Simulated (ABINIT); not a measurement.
# BN (Qingsongite): making up for missing bands

Wanted: gap and time of BN (Qingsongite) with truncated and completed band sums.

Main program and level: ABINIT 10.8.3; PBE and many-body steps on it, plane waves.

## 1. Starting point

The structure is cubic, space group F-43m (No. 216). Conventional cell: a = 3.615 Å, b = 3.615 Å, c = 3.615 Å, α = 90.00°, β = 90.00°, γ = 90.00°. B has 4 N at 1.57 Å nearest. Nearest to N lie 4 B at 1.57 Å. Farther neighbours and most contacts between anions are not listed.

Structure file:

```cif
data_structure
_symmetry_space_group_name_H-M 'P 1'
_symmetry_Int_Tables_number 1
_cell_length_a 2.5562
_cell_length_b 2.5562
_cell_length_c 2.5562
_cell_angle_alpha 60.000
_cell_angle_beta 60.000
_cell_angle_gamma 60.000
_cell_volume 11.81
loop_
_atom_site_label
_atom_site_type_symbol
_atom_site_fract_x
_atom_site_fract_y
_atom_site_fract_z
_atom_site_occupancy
B1 B 0.00000 0.00000 0.00000 1
N2 N 0.25000 0.25000 0.25000 1
```

The cell and positions come from the Crystallography Open Database and are kept as given unless a step says otherwise.

## 2. Empty states on the mesh, 8×8×8 mesh, 111 bands

This step: ABINIT 10.8.3; DFT, PBE, plane waves, norm-conserving pseudopotentials.

The sums over transitions need many empty states on a uniform mesh; this step solves for them.

File run.abi:

```
acell 3*1.0 Angstrom
rprim 
  -0.000000000000 1.807500000000 1.807500000000
  1.807500000000 0.000000000000 1.807500000000
  1.807500000000 1.807500000000 -0.000000000000
ntypat 2
znucl 5 7
natom 2
typat 1 2
xred 
  0.000000000000 0.000000000000 0.000000000000
  0.250000000000 0.250000000000 0.250000000000
pp_dirpath "pseudos"
pseudos "B.upf, N.upf"
ecut 36
ngkpt 8 8 8
nshiftk 1
shiftk 0 0 0
kptopt 1
chksymbreak 0
irdden 1
istwfk *1
nband 111
prtvol 0
optdriver 6
gwr_task "HDIAGO"
paral_kgb 0
occopt 1
indata_prefix "in"
outdata_prefix "out"
tmpdata_prefix "tmp"
```

Started as:

```
$ OMP_NUM_THREADS=1 mpirun -n 4 abinit run.abi > log
```

What it wrote:

```text
.Version 10.8.3 of ABINIT. v10.8.2 released Aug 2026.

 Symmetries : space group F-4 3 m (#216); Bravais cF (face-center cubic)
[... echo of the input left out ...]
== DATASET  1 ==================================================================
-   mpi_nproc: 4, omp_nthreads: 1 (-1 if OMP is not activated)

--- !DatasetInfo
iteration_state: {dtset: 1, }
dimensions: {natom: 2, nkpt: 29, mband: 111, nsppol: 1, nspinor: 1, nspden: 1, mpw: 869, }
cutoff_energies: {ecut:  36.0, pawecutdg:  -1.0, }
[...]
Indirect band gap semiconductor
 Fundamental gap:     4.535 (eV)
   VBM:     8.220 (eV) at k: [ 0.0000E+00,  0.0000E+00,  0.0000E+00]
   CBM:    12.755 (eV) at k: [ 5.0000E-01,  5.0000E-01,  0.0000E+00]
 Direct gap:         8.878 (eV) at k: [ 0.0000E+00,  0.0000E+00,  0.0000E+00]

== END DATASET(S) ==============================================================
================================================================================

 -outvars: echo values of variables after computation  --------
           etotal      0.0000000000E+00
            nband         111
             nkpt          29
          spgroup         216
 [... the other variables as echoed above ...]

 Calculation completed.
```

Wall time 8.2 s (4 MPI ranks of Arm Neoverse V1, shared host); peak memory 0.39 GiB; 33 s of CPU time.

This step gave:

- gap: 4.535 eV
- k of the valence top: 0, 0, 0
- k of the conduction bottom: 0.5, 0.5, 0
- least direct gap: 8.878 eV
- k points computed: 29
- lowest point of the top converged band, above the valence top: 212.9686 eV

On this mesh the gap is 4.535 eV.

The density comes from a self-consistent run that is not shown.

## 3. Screening, 8×8×8 mesh, 103 bands, screening to 304.8 eV

The RPA dielectric matrix is built and inverted for each q.

This step: RPA screening on PBE, plane waves, norm-conserving pseudopotentials.

Changes to run.abi since step 2:

```diff
@@ -20,10 +20,11 @@
 chksymbreak 0
-irdden 1
 istwfk *1
-nband 111
-prtvol 0
-optdriver 6
-gwr_task "HDIAGO"
-paral_kgb 0
 occopt 1
+irdwfk 1
+optdriver 3
+nband 103
+ecuteps 11.2
+inclvkb 2
+awtr 1
+symchi 1
 indata_prefix "in"
```

What it wrote:

```text
.Version 10.8.3 of ABINIT. v10.8.2 released Aug 2026.

 Symmetries : space group F-4 3 m (#216); Bravais cF (face-center cubic)
[... echo of the input left out ...]
== DATASET  1 ==================================================================
-   mpi_nproc: 4, omp_nthreads: 1 (-1 if OMP is not activated)

--- !DatasetInfo
iteration_state: {dtset: 1, }
dimensions: {natom: 2, nkpt: 29, mband: 103, nsppol: 1, nspinor: 1, nspden: 1, mpw: 869, }
cutoff_energies: {ecut:  36.0, pawecutdg:  -1.0, }
electrons: {nelect:   8.00000000E+00, charge:   0.00000000E+00, occopt:   1.00000000E+00, tsmear:   1.00000000E-02, }

 SCREENING: Calculation of the susceptibility and dielectric matrices

 Based on a program developped by R.W. Godby, V. Olevano, G. Onida, and L. Reining.
 Incorporated in ABINIT by V. Olevano, G.-M. Rignanese, and M. Torrent.
.Using double precision arithmetic ; gwpc =  8

[... cell and pseudopotentials left out ...]
--------------------------------------------------------------------------------

 ==== K-mesh for the wavefunctions ====
 Number of points in the irreducible wedge :    29
[... list of points left out ...]
 Together with 24 symmetry operations and time-reversal symmetry
 yields   512 points in the full Brillouin Zone.

 ==== Q-mesh for the screening function ====
 Number of points in the irreducible wedge :    29
[... list of points left out ...]
 Together with 24 symmetry operations and time-reversal symmetry
 yields   512 points in the full Brillouin Zone.

 setmesh: FFT mesh size selected  =    20x   20x   20
          total number of points  =         8000

 vcoul_init : cutoff-mode = AUXILIARY_FUNCTION
 q-points for optical limit:   1
     1)      0.000010    0.000020    0.000030

- screening: taking advantage of time-reversal symmetry
- Maximum band index for partially occupied states nbvw = 4
- Remaining bands to be divided among processors   nbcw = 99
- Number of bands treated by each node ~24

 Number of electrons calculated from density =    8.0000; Expected =    8.0000
 average of density, n =  0.100376
 r_s =    1.3348
 omega_plasma =   30.5612 [eV]

 calculating chi0 at frequencies [eV] :
  1    0.000000E+00    0.000000E+00
  2    0.000000E+00    3.056116E+01

--------------------------------------------------------------------------------
  q-point number  1        q = ( 0.000000, 0.000000, 0.000000) [r.l.u.]
--------------------------------------------------------------------------------
[... chi0 elements left out ...]
 For q-point:  0.000010 0.000020 0.000030
  dielectric constant =   4.3109
  dielectric constant without local fields =   4.6611

  Average fulfillment of the sum rule on Im[epsilon] for q-point    1 :     93.78  [%]
[... wings left out ...]
  q-point number  2        q = ( 0.125000, 0.000000, 0.000000) [r.l.u.]
--------------------------------------------------------------------------------
[... chi0 elements left out ...]
  Average fulfillment of the sum rule on Im[epsilon] for q-point    2 :     99.52  [%]

 [... 27 further q-points ...]
```

Elapsed: 83 s, on 4 MPI ranks; peak memory 0.83 GiB; 5.5 min of CPU time.

This step gave:

```yaml
eps_infinity_with_local_fields_on_this_mesh_along_the_program_s_q_direction: 4.311
the_same_without_local_fields: 4.661
plasma_frequency: 30.56 eV
plane_waves_in_the_screening_matrix: 137
```

Local fields lower ε∞ by 8 %.

## 4. 103 bands

The self-energy is evaluated for the states that the input lists, and the levels follow from it, in one-shot runs by the linearised quasiparticle equation.

This step: G0W0 on PBE, plane waves, norm-conserving pseudopotentials.

Changes to run.abi since step 3:

```diff
@@ -23,8 +23,17 @@
 irdwfk 1
-optdriver 3
+optdriver 4
 nband 103
+gwcalctyp 0
+ecutsigx 36
+symsigma 1
+nkptgw 2
+kptgw 
+  0.0000000000 0.0000000000 0.0000000000
+  0.5000000000 0.5000000000 0.0000000000
+bdgw 
+  2 7
+  3 6
 ecuteps 11.2
-inclvkb 2
-awtr 1
-symchi 1
+irdscr 1
+ppmodel 1
 indata_prefix "in"
```

What it wrote:

```text
.Version 10.8.3 of ABINIT. v10.8.2 released Aug 2026.

 Symmetries : space group F-4 3 m (#216); Bravais cF (face-center cubic)
[... echo of the input left out ...]
== DATASET  1 ==================================================================
-   mpi_nproc: 4, omp_nthreads: 1 (-1 if OMP is not activated)

--- !DatasetInfo
iteration_state: {dtset: 1, }
dimensions: {natom: 2, nkpt: 29, mband: 103, nsppol: 1, nspinor: 1, nspden: 1, mpw: 869, }
cutoff_energies: {ecut:  36.0, pawecutdg:  -1.0, }
electrons: {nelect:   8.00000000E+00, charge:   0.00000000E+00, occopt:   1.00000000E+00, tsmear:   1.00000000E-02, }

 SIGMA: Calculation of the GW corrections

 Based on a program developped by R.W. Godby, V. Olevano, G. Onida, and L. Reining.
 Incorporated in ABINIT by V. Olevano, G.-M. Rignanese, and M. Torrent.
.Using double precision arithmetic ; gwpc =  8

[... cell and pseudopotentials left out ...]
--------------------------------------------------------------------------------

 ==== K-mesh for the wavefunctions ====
 Number of points in the irreducible wedge :    29
[... list of points left out ...]
 Together with 24 symmetry operations and time-reversal symmetry
 yields   512 points in the full Brillouin Zone.

 ==== Q-mesh for screening function ====
 Number of points in the irreducible wedge :    29
[... list of points left out ...]
 Together with 24 symmetry operations and time-reversal symmetry
 yields   512 points in the full Brillouin Zone.

 vcoul_init : cutoff-mode = AUXILIARY_FUNCTION
 q-points for optical limit:   1
     1)      0.000010    0.000020    0.000030
 setmesh: FFT mesh size selected  =    25x   25x   25
          total number of points  =        15625

 Number of electrons calculated from density =    8.0000; Expected =    8.0000
 average of density, n =  0.100376
 r_s =    1.3348
 omega_plasma =   30.5612 [eV]

 === KS Band Gaps ===
  >>>> For spin  1
   Minimum direct gap =   8.8782 [eV], located at k-point      :   0.0000  0.0000  0.0000
   Fundamental gap    =   4.5349 [eV], Top of valence bands at :   0.0000  0.0000  0.0000
                                       Bottom of conduction at :   0.5000  0.5000  0.0000
 SIGMA fundamental parameters:
 PLASMON POLE MODEL  1
 number of plane-waves for SigmaX                  869
 number of plane-waves for SigmaC and W            137
 number of plane-waves for wavefunctions           869
 number of bands                                   103
 number of independent spin polarizations            1
 number of spinorial components                      1
 number of k-points in IBZ                          29
 number of q-points in IBZ                          29
 number of symmetry operations                      24
 number of k-points in BZ                          512
 number of q-points in BZ                          512
 number of frequencies for dSigma/dE                 9
 frequency step for dSigma/dE [eV]                0.25
 number of omega for Sigma on real axis              0
 max omega for Sigma on real axis  [eV]           0.00
 zcut for avoiding poles [eV]                     0.10

 EPSILON^-1 parameters (SCR file):
 dimension of the eps^-1 matrix on file            137
 dimension of the eps^-1 matrix used               137
 number of plane-waves for wavefunctions           869
 number of bands                                   103
 number of q-points in IBZ                          29
 number of frequencies                               2
 number of real frequencies                          1
 number of imag frequencies                          1

 matrix elements of self-energy operator (all in [eV])

 Perturbative Calculation

--- !SelfEnergy_ee
iteration_state: {dtset: 1, }
kpoint     : [   0.000,    0.000,    0.000, ]
spin       : 1
KS_gap     :    8.878
QP_gap     :   10.971
Delta_QP_KS:    2.093
data: !SigmaeeData |
     Band     E0 <VxcDFT>   SigX SigC(E0)      Z dSigC/dE  Sig(E)    E-E0       E
        2   8.220 -18.520 -22.080   2.384   0.827  -0.209 -19.492  -0.973   7.248
        3   8.220 -18.520 -22.080   2.384   0.827  -0.209 -19.492  -0.973   7.248
        4   8.220 -18.520 -22.080   2.384   0.827  -0.209 -19.492  -0.973   7.248
        5  17.099 -13.778  -7.152  -5.297   0.842  -0.187 -12.658   1.120  18.219
        6  17.099 -13.778  -7.152  -5.297   0.842  -0.187 -12.658   1.120  18.219
        7  17.099 -13.778  -7.152  -5.297   0.842  -0.187 -12.658   1.120  18.219

--- !SelfEnergy_ee
iteration_state: {dtset: 1, }
kpoint     : [   0.500,    0.500,    0.000, ]
spin       : 1
KS_gap     :    9.442
QP_gap     :   11.422
Delta_QP_KS:    1.980
data: !SigmaeeData |
     Band     E0 <VxcDFT>   SigX SigC(E0)      Z dSigC/dE  Sig(E)    E-E0       E
        3   3.313 -16.496 -21.657   3.411   0.815  -0.227 -17.923  -1.426   1.887
        4   3.313 -16.496 -21.657   3.411   0.815  -0.227 -17.923  -1.426   1.887
        5  12.755 -12.570  -7.394  -4.527   0.854  -0.171 -12.016   0.554  13.309
        6  17.562 -12.696  -6.779  -5.121   0.851  -0.176 -12.019   0.677  18.239

== END DATASET(S) ==============================================================
================================================================================

 -outvars: echo values of variables after computation  --------
           etotal      0.0000000000E+00
            nband         103
             nkpt          29
          spgroup         216
 [... the other variables as echoed above ...]

 Calculation completed.
```

The job ended after 12 s (4 MPI ranks; peak memory 0.83 GiB; 47 s of CPU time).

Numbers from this step:

| Property | Result |
| --- | --- |
| G0W0 gap on the points computed | 6.061 eV |
| starting gap on the mesh | 4.535 eV |
| k of the valence top | 0, 0, 0 |
| k of the conduction bottom | 0.5, 0.5, 0 |
| Z at the valence top | 0.827 |
| Z at the conduction bottom | 0.854 |
| least direct G0W0 gap on the computed points | 10.97 eV |

The gap on the mesh goes from 4.53 eV to 6.06 eV, a correction of +1.53 eV.

## 5. Screening, 8×8×8 mesh, 12 bands, screening to 304.8 eV

This step: RPA screening on PBE, plane waves, norm-conserving pseudopotentials.

Changes to run.abi since step 4:

```diff
@@ -23,17 +23,8 @@
 irdwfk 1
-optdriver 4
-nband 103
-gwcalctyp 0
-ecutsigx 36
-symsigma 1
-nkptgw 2
-kptgw 
-  0.0000000000 0.0000000000 0.0000000000
-  0.5000000000 0.5000000000 0.0000000000
-bdgw 
-  2 7
-  3 6
+optdriver 3
+nband 12
 ecuteps 11.2
-irdscr 1
-ppmodel 1
+inclvkb 2
+awtr 1
+symchi 1
 indata_prefix "in"
```

What it wrote:

```text
.Version 10.8.3 of ABINIT. v10.8.2 released Aug 2026.

 Symmetries : space group F-4 3 m (#216); Bravais cF (face-center cubic)
[... echo of the input left out ...]
== DATASET  1 ==================================================================
-   mpi_nproc: 4, omp_nthreads: 1 (-1 if OMP is not activated)

--- !DatasetInfo
iteration_state: {dtset: 1, }
dimensions: {natom: 2, nkpt: 29, mband: 12, nsppol: 1, nspinor: 1, nspden: 1, mpw: 869, }
cutoff_energies: {ecut:  36.0, pawecutdg:  -1.0, }
electrons: {nelect:   8.00000000E+00, charge:   0.00000000E+00, occopt:   1.00000000E+00, tsmear:   1.00000000E-02, }

 SCREENING: Calculation of the susceptibility and dielectric matrices

 Based on a program developped by R.W. Godby, V. Olevano, G. Onida, and L. Reining.
 Incorporated in ABINIT by V. Olevano, G.-M. Rignanese, and M. Torrent.
.Using double precision arithmetic ; gwpc =  8

[... cell and pseudopotentials left out ...]
--------------------------------------------------------------------------------

 ==== K-mesh for the wavefunctions ====
 Number of points in the irreducible wedge :    29
[... list of points left out ...]
 Together with 24 symmetry operations and time-reversal symmetry
 yields   512 points in the full Brillouin Zone.

 ==== Q-mesh for the screening function ====
 Number of points in the irreducible wedge :    29
[... list of points left out ...]
 Together with 24 symmetry operations and time-reversal symmetry
 yields   512 points in the full Brillouin Zone.

 setmesh: FFT mesh size selected  =    20x   20x   20
          total number of points  =         8000

 vcoul_init : cutoff-mode = AUXILIARY_FUNCTION
 q-points for optical limit:   1
     1)      0.000010    0.000020    0.000030

- screening: taking advantage of time-reversal symmetry
- Maximum band index for partially occupied states nbvw = 4
- Remaining bands to be divided among processors   nbcw = 8
- Number of bands treated by each node ~2

 Number of electrons calculated from density =    8.0000; Expected =    8.0000
 average of density, n =  0.100376
 r_s =    1.3348
 omega_plasma =   30.5612 [eV]

 calculating chi0 at frequencies [eV] :
  1    0.000000E+00    0.000000E+00
  2    0.000000E+00    3.056116E+01

--------------------------------------------------------------------------------
  q-point number  1        q = ( 0.000000, 0.000000, 0.000000) [r.l.u.]
--------------------------------------------------------------------------------
[... chi0 elements left out ...]
 For q-point:  0.000010 0.000020 0.000030
  dielectric constant =   4.2782
  dielectric constant without local fields =   4.6145

  Average fulfillment of the sum rule on Im[epsilon] for q-point    1 :     18.82  [%]
[... wings left out ...]
  q-point number  2        q = ( 0.125000, 0.000000, 0.000000) [r.l.u.]
--------------------------------------------------------------------------------
[... chi0 elements left out ...]
  Average fulfillment of the sum rule on Im[epsilon] for q-point    2 :     75.01  [%]

 [... 27 further q-points ...]
```

Run time: 9.2 s. Hardware: 4 MPI ranks; peak memory 0.41 GiB.

Numbers from this step:

```
ε∞ with local fields, on this mesh, along the program's q direction : 4.278
the same without local fields                                       : 4.614
plasma frequency                                                    : 30.56 eV
plane waves in the screening matrix                                 : 137
```

(Continued in part 2 of 2.)

[Paths, hosts, dates, memory and timing lines, banners, echoed tables and standing remarks are left out of the program output.]

[Logs are printed without paths, hosts, clocks, repeated set-up lines and the standing remarks that a program may print on its own settings, such as how far it seeks lower states.]

[Runs of the session that timed out or met a known fault of the program may be left out.]

[Hosts, paths, dates, database ids (printed as entryN), source tags and the programs' standing remarks are cut or masked in the printed files.]

[G0W0 gaps are taken among the corrected bands and points alone; a level outside them can change the order at an edge.]

[Where the unnamed code stands beside ABINIT at settings called matched, ABINIT's density can come from a denser mesh and the files from another edition; pairs whose starting gaps differed by over 0.03 eV were left out, so agreement reads better than it is.]
